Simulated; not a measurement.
# F_C (+2) in a 108-atom cell of SiC (P6_3mc), part 2 of 2

How does the lattice of SiC (P6_3mc) respond to F_C at charge +2, and which states lie at the filling edge? The model is a cell of 108 host atoms with 1 C taken out and 1 F put in.

Plane-wave PAW DFT, r2SCAN; relaxation and single points of a defect supercell at fixed charge in a uniform background.

So far: Starting point; Geometry, r2SCAN.

## 2. Geometry, r2SCAN (continued)

Level of this step: plane-wave PAW DFT, r2SCAN; relaxation of all atoms of a defect supercell at fixed charge in a uniform background; PAW set soft_1.

The steps of the relaxation:

```csv
step,energy less that of the first step (eV),largest force component (eV/Å)
1,0.0000,6.9541
2,-5.3262,3.3435
3,-7.1776,0.3522
4,-7.2417,0.4079
5,-7.2997,0.2361
6,-7.3233,0.1356
7,-7.3279,0.0744
8,-7.3307,0.0470
9,-7.3312,0.0250
10,-7.3307,0.0684
11,-7.3314,0.0039
```

Relaxation step 10 was tried and not accepted.

The atoms that moved most (Å, from the sites as typed, ahead of the random displacement):

```csv
atom,dx,dy,dz,length
F59,-0.030,0.412,0.221,0.469
Si53,-0.223,-0.158,-0.118,0.298
Si89,0.195,-0.153,-0.113,0.272
Si51,0.002,0.039,0.267,0.270
Si101,-0.006,0.211,-0.039,0.214
Si2,-0.005,-0.033,-0.038,0.051
Si38,-0.006,-0.031,-0.039,0.050
Si85,0.018,0.008,0.042,0.047
```

The largest force component ends at 0.0039 eV/Å, within the tolerance of 0.02 eV/Å. The energy fell by 7.33 eV, counted from the randomly displaced start.

Neighbours of F59 at the end:

```csv
atom,distance (Å)
Si101,1.811
Si51,1.970
Si53,2.464
Si89,2.482
C71,2.735
C107,2.769
C57,2.812
C93,2.847
```

## 3. Levels and charges at this geometry

Defect states can disperse in a cell of this size, so the energy is taken again at a 2×2×2 shifted mesh, on the relaxed structure. This run also reports how far each state near the gap is spread, and the spin density at the nuclei.

The sampling is now a 2×2×2 shifted mesh.

File qp2_M1.point/input.yaml:

```yaml
crystal:
  checkpoint: "../qp2_M1.relax.run"
  host: checkpoint
total_charge: 2
basis:
  ecutwfc: 500
  xc_grid: 2
hamiltonian:
  xc: r2scan
  pseudopotentials: { kind: paw, paw: { folder: soft_1 } }
kpoints:
  mp_grid: { grid: [2, 2, 2], shift: [0.5, 0.5, 0.5] }
magnetization:
  spin_polarized: true
  initial_magnetization: 1
  spin_locking: { lock_magnetization: hard }
scf:
  occupations: { method: fermi_dirac, width: 0.01 }
  max_iter: 100
output:
  forces: true
  eigenvalues: true
  charged_corrections:
    epsilon: [7.09, 7.09, 7.35]
    static_epsilon: [10.43, 10.43, 10.95]
    defect_position: [0.555556, 0.444444, 0.541528]
  eigenstates: { localisation: true }
  populations: true
  efg: {}
checkpoint:
  read: "../qp2_M1.relax.run"
  write: "../qp2_M1.point.run"
  compress: false
  write_wavefunctions: false
  write_every: 100000
```

Started as:

```console
$ dft run input.yaml --threads 4 --pin off --max-ram 15073MiB --backend cpu --events-out ev --progress --plain --runs-dir out
```

Numbers of over 12 decimals in the logs are rounded to 6 here.

The log of the run:

```text
[...]
crystal.checkpoint: the structure is that of <dir>, a `relax` run, at its step 11: its result, under r2scan at a charge of 2 e; 108 atoms read, 0 with a starting moment; crystal.structure_sha256 for this input is
[...]
Crystal: 108 atoms, lattice volume = 1116.095 Å³
Basis set: ecut = 500 eV, 28399 PW (Γ), exchange–correlation on 144×144×240 points (8 copies of the dense FFT grid, shifted against one another)
Bands: 325, of which v1, the nominal top of the filled ones, is band 217 counted from 1 (216 counted from 0)
Symmetry: 1 space group operations
[...]
k-points: 4 of 8 (time reversal used)
[...]
Stability of the state it starts from, as read at its close in the collinear treatment: not read, because the mixer in use, unlike msr1, does not test its closes by its own steps (another_mixer); its run was given moments
Starting moments: Σ|m| = 1 μB on 108 of 108 sites; this step starts from the density that it was given
[...]
SCF iter  11: F=-48707.354136 eV  HF=-48707.354136 eV  |F-HF|=1.66e-9  |Δ(HF+E_count)|=   3.54e-8  Δρ=6.24e-7 (↑6.24e-7 ↓5.63e-7)  dr2=1.16e-8  dr2_τ=7.81e-11  dr2_m=3.82e-10  M=1.000 μB ∫|m|=1.134 μB  ethr=1.82e-11  ⟨swp⟩=4.0  Hψ=7033  notcnv=0
SCF 1 converged in 11 iterations: F = -48707.354136 eV  dr2 = 1.16e-8
[...]
this state was not tested for a lower state beside it, because the mixer in use, unlike msr1, does not test its closes by its own steps (another_mixer; see scf.mixing.algorithm and scf.lower_state_search)
SCF converged after 11 iterations
Magnetization: 1.0000 μB (217.0000 up, 216.0000 down)
Absolute magnetization: 1.1379 μB (∫|ρ↑−ρ↓|, with the PAW one-centre terms)
[...]
Per-site moments (μB) at R_I (Å): [(3.896713025778645e-5, 0.773701), (0.00138038, 0.768722), (0.00101102, 0.771336), [... 105 left out ...]
Free energy (F): -48707.354136 eV
[...]
Internal energy: -48707.354136 eV  (E = F + TS)
E sigma→0 (E₀):  -48707.354136 eV
Fermi energy:    10.720707 (↑ 11.093167, ↓ 10.193503) eV
[...]
--- Forces (eV/Å), atoms counted from 1 ---
  atom   1  Si     0.04189375    -0.02628190     0.03288655
  atom   2  Si    -0.05107973     0.02955077     0.04726020
  [... 20 atoms left out ...]
  atom  23  C     -0.08617144    -0.01064365    -0.04771251
  [... 21 atoms left out ...]
  atom  45  C     -0.02041776     0.06699911    -0.03958647
  [... 5 atoms left out ...]
  atom  51  Si     0.01881370    -0.00787319     0.00368709
  [... 1 atom left out ...]
  atom  53  Si     0.05006113    -0.01574316     0.04906347
  [... 5 atoms left out ...]
  atom  59  F      0.04433621    -0.06820492     0.09156286
  [... 29 atoms left out ...]
  atom  89  Si     0.08121310    -0.00332591     0.01324182
  [... 5 atoms left out ...]
  atom  95  C     -0.06786135    -0.08884132    -0.02818304
  [... 5 atoms left out ...]
  atom 101  Si     0.07483063     0.01996800     0.01285296
  [... 2 atoms left out ...]
  atom 104  C      0.04916095    -0.03065861    -0.06800121
  [... 2 atoms left out ...]
  atom 107  C     -0.05958201    -0.02759337    -0.04030444
  [... 1 atom left out ...]
  max |Σ_I F_I| component: 4.75e-2 eV/Å
--- PAW observables at the nuclei: V_zz in 10²¹ V/m², potentials from the cell's mean, atoms counted from 1 ---
  [... 44 lines on atoms farther from the defect left out ...]
  atom  23  C  V_zz =    -0.649618   η = 0.5576   by run symmetry: allowed
            electrostatic potential = -417.976932 V   contact ρ = 865.660427 e/Å³   contact ρ_s (e/Å³): all electrons +0.042551, valence +0.039644
  [... 42 lines on atoms farther from the defect left out ...]
  atom  45  C  V_zz =    -0.589478   η = 0.7811   by run symmetry: allowed
[...]
atom  51  Si V_zz =   +13.141608   η = 0.0645   by run symmetry: allowed
[...]
atom  53  Si V_zz =    +9.441978   η = 0.1114   by run symmetry: allowed
[...]
atom  59  F  V_zz =   +11.714672   η = 0.3103   by run symmetry: allowed
[...]
atom  89  Si V_zz =    +8.245017   η = 0.1412   by run symmetry: allowed
[...]
atom  95  C  V_zz =    -0.663476   η = 0.6325   by run symmetry: allowed
[...]
atom 101  Si V_zz =   +11.636092   η = 0.0333   by run symmetry: allowed
[...]
atom 104  C  V_zz =    +0.535369   η = 0.4704   by run symmetry: allowed
[...]
atom 107  C  V_zz =    +0.326861   η = 0.4038   by run symmetry: allowed
[...]
F Makov-Payne    = n/a  (the rows are of the electrons' constant alone; dft place-levels tells what screens the charge)
[...]
--- Band table (eV; the first three rows and the last of 8) ---
[...]
[... further k-points left out ...]
--- Löwdin populations: 108 sites ---
  site symbol       q [e]    m [muB]
     0     Si      2.9182     0.0001
     1     Si      2.9173     0.0043
  [... 20 atoms left out ...]
    22      C      4.9457    -0.0022
  [... 21 atoms left out ...]
    44      C      4.9556     0.0004
  [... 5 atoms left out ...]
    50     Si      2.8196     0.0547
  [... 1 atom left out ...]
    52     Si      3.0101     0.2919
  [... 5 atoms left out ...]
    58      F      7.4094     0.0363
  [... 29 atoms left out ...]
    88     Si      3.0454     0.3500
  [... 5 atoms left out ...]
    94      C      4.9435    -0.0042
  [... 5 atoms left out ...]
   100     Si      2.7812     0.0512
  [... 2 atoms left out ...]
   103      C      4.9745    -0.0017
  [... 2 atoms left out ...]
   106      C      4.9725     0.0091
  [... 1 atom left out ...]
  spilling = 0.010121 (of n_electrons = 433.000000)
```

The job ended after 9.8 min (4 threads of Arm Neoverse V1, shared host; peak memory 9.2 GiB; 39 min of CPU time).

The column dr2 measures how far the density is from self-consistency, as an energy; F and HF (Harris–Foulkes) agree once it is small.

Under r2SCAN at a 2×2×2 shifted mesh the largest force component on this structure is 0.13 eV/Å, so it isn't at rest in these settings.

From eigenstates.tsv, first k-point; energies on the run's zero. The participation number counts the atoms that a state is spread over, of 108; bands count from 0.

```csv
spin,band,energy (eV),occupation,participation,largest share on,share
down,210,8.707,1.00,66.3,C103,0.03
down,211,8.767,1.00,60.3,C58,0.04
down,212,8.890,1.00,67.2,C10,0.03
down,213,8.949,1.00,63.9,C24,0.04
down,214,9.018,1.00,60.5,C36,0.03
down,215,9.158,1.00,61.4,C12,0.03
down,216,11.159,0.00,19.2,Si89,0.14
down,217,12.145,0.00,48.1,Si89,0.08
down,218,12.390,0.00,51.2,Si53,0.10
down,219,12.521,0.00,70.8,Si89,0.05
down,220,12.561,0.00,83.5,Si53,0.02
up,211,8.759,1.00,60.1,C94,0.04
up,212,8.886,1.00,67.1,C10,0.03
up,213,8.944,1.00,63.7,C24,0.04
up,214,9.013,1.00,60.4,C7,0.03
up,215,9.155,1.00,61.0,C12,0.03
up,216,10.479,1.00,12.5,Si89,0.19
up,217,11.783,0.00,15.0,Si53,0.17
up,218,12.139,0.00,44.5,Si51,0.07
up,219,12.403,0.00,94.8,Si89,0.03
up,220,12.519,0.00,75.6,Si64,0.02
up,221,12.619,0.00,98.2,Si40,0.02
```

Under r2SCAN at the first k-point of a 2×2×2 shifted mesh, the highest filled state is spin up, spread over 13 of 108 atoms, and the lowest empty one, 0.68 eV above it, is spin down, spread over 19 of 108 atoms.

Löwdin populations of the atoms near the centre, and their excess over far atoms of the same element, which can also hold differences between inequivalent host sites (the log counts sites from 0):

```csv
atom,distance from the centre (Å),electrons,excess
F59,0.47,7.409,-
Si101,2.10,2.781,-0.147
Si89,2.15,3.045,0.117
Si51,2.16,2.820,-0.109
Si53,2.18,3.010,0.082
C45,3.05,4.956,-0.013
C104,3.05,4.974,0.006
C95,3.06,4.943,-0.025
```

The largest moments in the atoms' spheres: Si89 0.06, Si53 0.05, F59 0.04, Si51 0.01, Si50 0.01, Si101 0.01 μB.

Contact couplings A = (2/3) μ0 ge μB gN μN ρs / (2S h), for each element's most abundant magnetic isotope:

```csv
atom,isotope,distance from the centre (Å),contact spin density (e/Å³),A (MHz)
F59,19F,0.47,3.07,1913.4
Si89,29Si,2.15,1.37,-180.0
Si53,29Si,2.18,1.06,-139.9
Si50,29Si,3.15,0.794,-104.5
Si17,29Si,4.74,0.319,-42.0
Si77,29Si,4.74,0.178,-23.4
Si101,29Si,2.10,0.165,-21.8
Si41,29Si,3.64,0.161,-21.2
Si5,29Si,4.74,0.160,-21.1
Si51,29Si,2.16,0.118,-15.5
```

From the caveats of place-levels on the r2SCAN run of this state at a 2×2×2 shifted mesh, each cut to its opening words:

- charge +2 (1 μB): it parts from the run at its places by a charge that spreads by about 2.2 Å along one vector (1.4 Å or more is wide), by its potential at epsilon [7.09, 7.09, [...]
- charge +2 (1 μB): flagged: stability check not made

## 4. What came out

| Property | Result |
| --- | --- |
| charge | +2 |
| total moment | 1.00 μB, locked in the input |
| energy gained in the first finished relaxation of this state as set up | 7.33 eV, from the randomly displaced start |
| largest displacement from the ideal sites | 0.47 Å |
| neighbours of F59 | Si 1.81, Si 1.97, Si 2.46, Si 2.48, C 2.74, C 2.77, C 2.81 Å |
| correction by place-levels, image charge and alignment (r2SCAN) | 0.61 eV |
| move of F59 off its site | 0.47 Å |
| highest filled state at the first k-point | spin up, spread over 13 of 108 atoms |
| lowest empty state at the first k-point | 0.68 eV above it, spin down, spread over 19 of 108 atoms |
| largest contact hyperfine coupling | 1913 MHz (19F, F59) |

At charge +2 the cell relaxes by 7.33 eV from its start (a figure that depends in part on that start) in its first finished relaxation; after the last one (r2SCAN) atoms stand up to 0.47 Å from the ideal sites; at the first k-point the highest filled state is spread over 13 of 108 atoms and the lowest empty one lies 0.68 eV above it. place-levels (r2SCAN) holds charge +2 at 1 μB, and puts (+2/+1) at 0.83 eV above the valence top, with a gap of 2.37 eV. The energy fell by 7.331 eV from the randomly displaced start; against the sites as typed, F59 ends farthest off, by 0.47 Å. Against a neutral run at the same places, place-levels reads the difference in charge as wide (2.22 Å where it is widest against the cell, wide from 1.39 Å); the carrier so read can be that of either run. Limits: r2SCAN makes the gap too small and tends to spread out bound carriers; force components of up to 0.13 eV/Å remain in a run at the final settings.

[Logs are printed without paths, hosts, clocks, repeated set-up lines and the standing remarks that a program may print on its own settings, such as how far it seeks lower states.]

[Hosts, paths, dates, database ids (printed as entryN), source tags and the programs' standing remarks are cut or masked in the printed files.]

[A defect's name tells the site on which it was built; relaxed atoms can leave that site.]

[For some hosts the program warned that the k-mesh of the response run may be too coarse for force constants and the static dielectric constant; such warnings are not shown here.]
